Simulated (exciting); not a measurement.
Li2ZrN2, space group P-3m1, N K edge of atom 2, with 3 Li at 2.08 Å, 1 Li at 2.14 Å and 3 Zr at 2.25 Å (7-fold, site symmetry 3m); the tensor is averaged over the atoms equivalent by symmetry. Method: exciting, all-electron LAPW+lo, LDA, exchange and screened direct term (singlet BSE), 5×5×2 shifted k points, 25 conduction bands, |G+q| up to 3 bohr⁻¹, full RPA screening with nempty = 47, Lorentzian half width 0.45 eV.

```
Zr N Li
1.0
     3.27831    0.00000    0.00000
    -1.63915    2.83910    0.00000
     0.00000    0.00000    5.43381
Zr N Li
1 2 2
Direct
  0.00000 0.00000 0.00000
  0.33333 0.66667 0.22310
  0.66667 0.33333 0.77690
  0.33333 0.66667 0.61643
  0.66667 0.33333 0.38357
```

Energy from the Kohn–Sham onset, core level to the lowest empty state found on the meshes used; scaled to the maximum of the polarisation mean:

| E (eV) | curve 1 | curve 2 |
| --- | --- | --- |
| -4.5 | 0.03 | 0.03 |
| -4.0 | 0.04 | 0.03 |
| -3.5 | 0.05 | 0.04 |
| -3.0 | 0.07 | 0.05 |
| -2.5 | 0.09 | 0.06 |
| -2.0 | 0.15 | 0.09 |
| -1.5 | 0.27 | 0.14 |
| -1.0 | 0.64 | 0.25 |
| -0.5 | 1.30 | 0.56 |
| 0.0 | 0.95 | 0.97 |
| 0.5 | 0.78 | 1.05 |
| 1.0 | 0.71 | 0.93 |
| 1.5 | 0.69 | 0.94 |
| 2.0 | 0.56 | 0.80 |
| 2.5 | 0.50 | 0.68 |
| 3.0 | 0.52 | 0.70 |
| 3.5 | 0.55 | 0.86 |
| 4.0 | 0.77 | 0.87 |
| 4.5 | 1.14 | 0.79 |
| 5.0 | 1.06 | 0.67 |
| 5.5 | 1.06 | 0.63 |
| 6.0 | 1.03 | 0.60 |
| 6.5 | 0.93 | 0.63 |
| 7.0 | 0.99 | 0.75 |
| 7.5 | 1.04 | 0.88 |
| 8.0 | 0.81 | 0.96 |
| 8.5 | 0.43 | 0.99 |
| 9.0 | 0.30 | 0.90 |
| 9.5 | 0.28 | 0.69 |
| 10.0 | 0.26 | 0.61 |
| 10.5 | 0.33 | 0.61 |
| 11.0 | 0.42 | 0.52 |
| 11.5 | 0.29 | 0.34 |
| 12.0 | 0.23 | 0.25 |
| 12.5 | 0.28 | 0.20 |
| 13.0 | 0.50 | 0.18 |
| 13.5 | 0.63 | 0.24 |
| 14.0 | 0.48 | 0.27 |
| 14.5 | 0.46 | 0.28 |
| 15.0 | 0.45 | 0.25 |
| 15.5 | 0.41 | 0.20 |
| 16.0 | 0.31 | 0.14 |
| 16.5 | 0.23 | 0.11 |
| 17.0 | 0.18 | 0.10 |
| 17.5 | 0.16 | 0.13 |
| 18.0 | 0.16 | 0.15 |
| 18.5 | 0.17 | 0.17 |
| 19.0 | 0.21 | 0.21 |
| 19.5 | 0.20 | 0.23 |
| 20.0 | 0.16 | 0.21 |
| 20.5 | 0.15 | 0.22 |
| 21.0 | 0.13 | 0.20 |
| 21.5 | 0.15 | 0.24 |
| 22.0 | 0.23 | 0.29 |

The curves are the diagonal elements of Im ε for ε ∥ c and ⊥ c. Which is which?

Curve 1: ε ∥ c, maxima -0.5 eV (1.31), 4.5 eV (1.14) and 7.4 eV (1.05); 3 lower ones aren't listed. Curve 2: ε ⊥ c, maxima 0.3 eV (1.08), 1.3 eV (0.95) and 8.3 eV (1.02); 3 lower ones aren't listed. A K edge probes the empty p states along ε, which follow the bonds' lengths and directions.

Measured cost of this study's runs, whether or not they are used above (exciting, LDA, LAPW, Li2ZrN2, 5 atoms), all on 2 MPI ranks of Arm Neoverse V1, shared host:

| run | k-mesh | empty bands | runs | wall time |
| --- | --- | --- | --- | --- |
| SCF | 5×5×3 | – | 2 | 32 to 34 s each |
| core-level BSE | 5×5×2 | 25 | 1 | 12 min |

Each time is that of one step. Some steps read the files of earlier runs, which need not all be listed here.

[Banner, clock and machine lines of the logs are left out without a mark of their own.]

[Logs are printed without paths, hosts, clocks, repeated set-up lines and the standing remarks that a program may print on its own settings, such as how far it seeks lower states.]

[Hosts, paths, dates, database ids (printed as entryN), source tags and the programs' standing remarks are cut or masked in the printed files.]
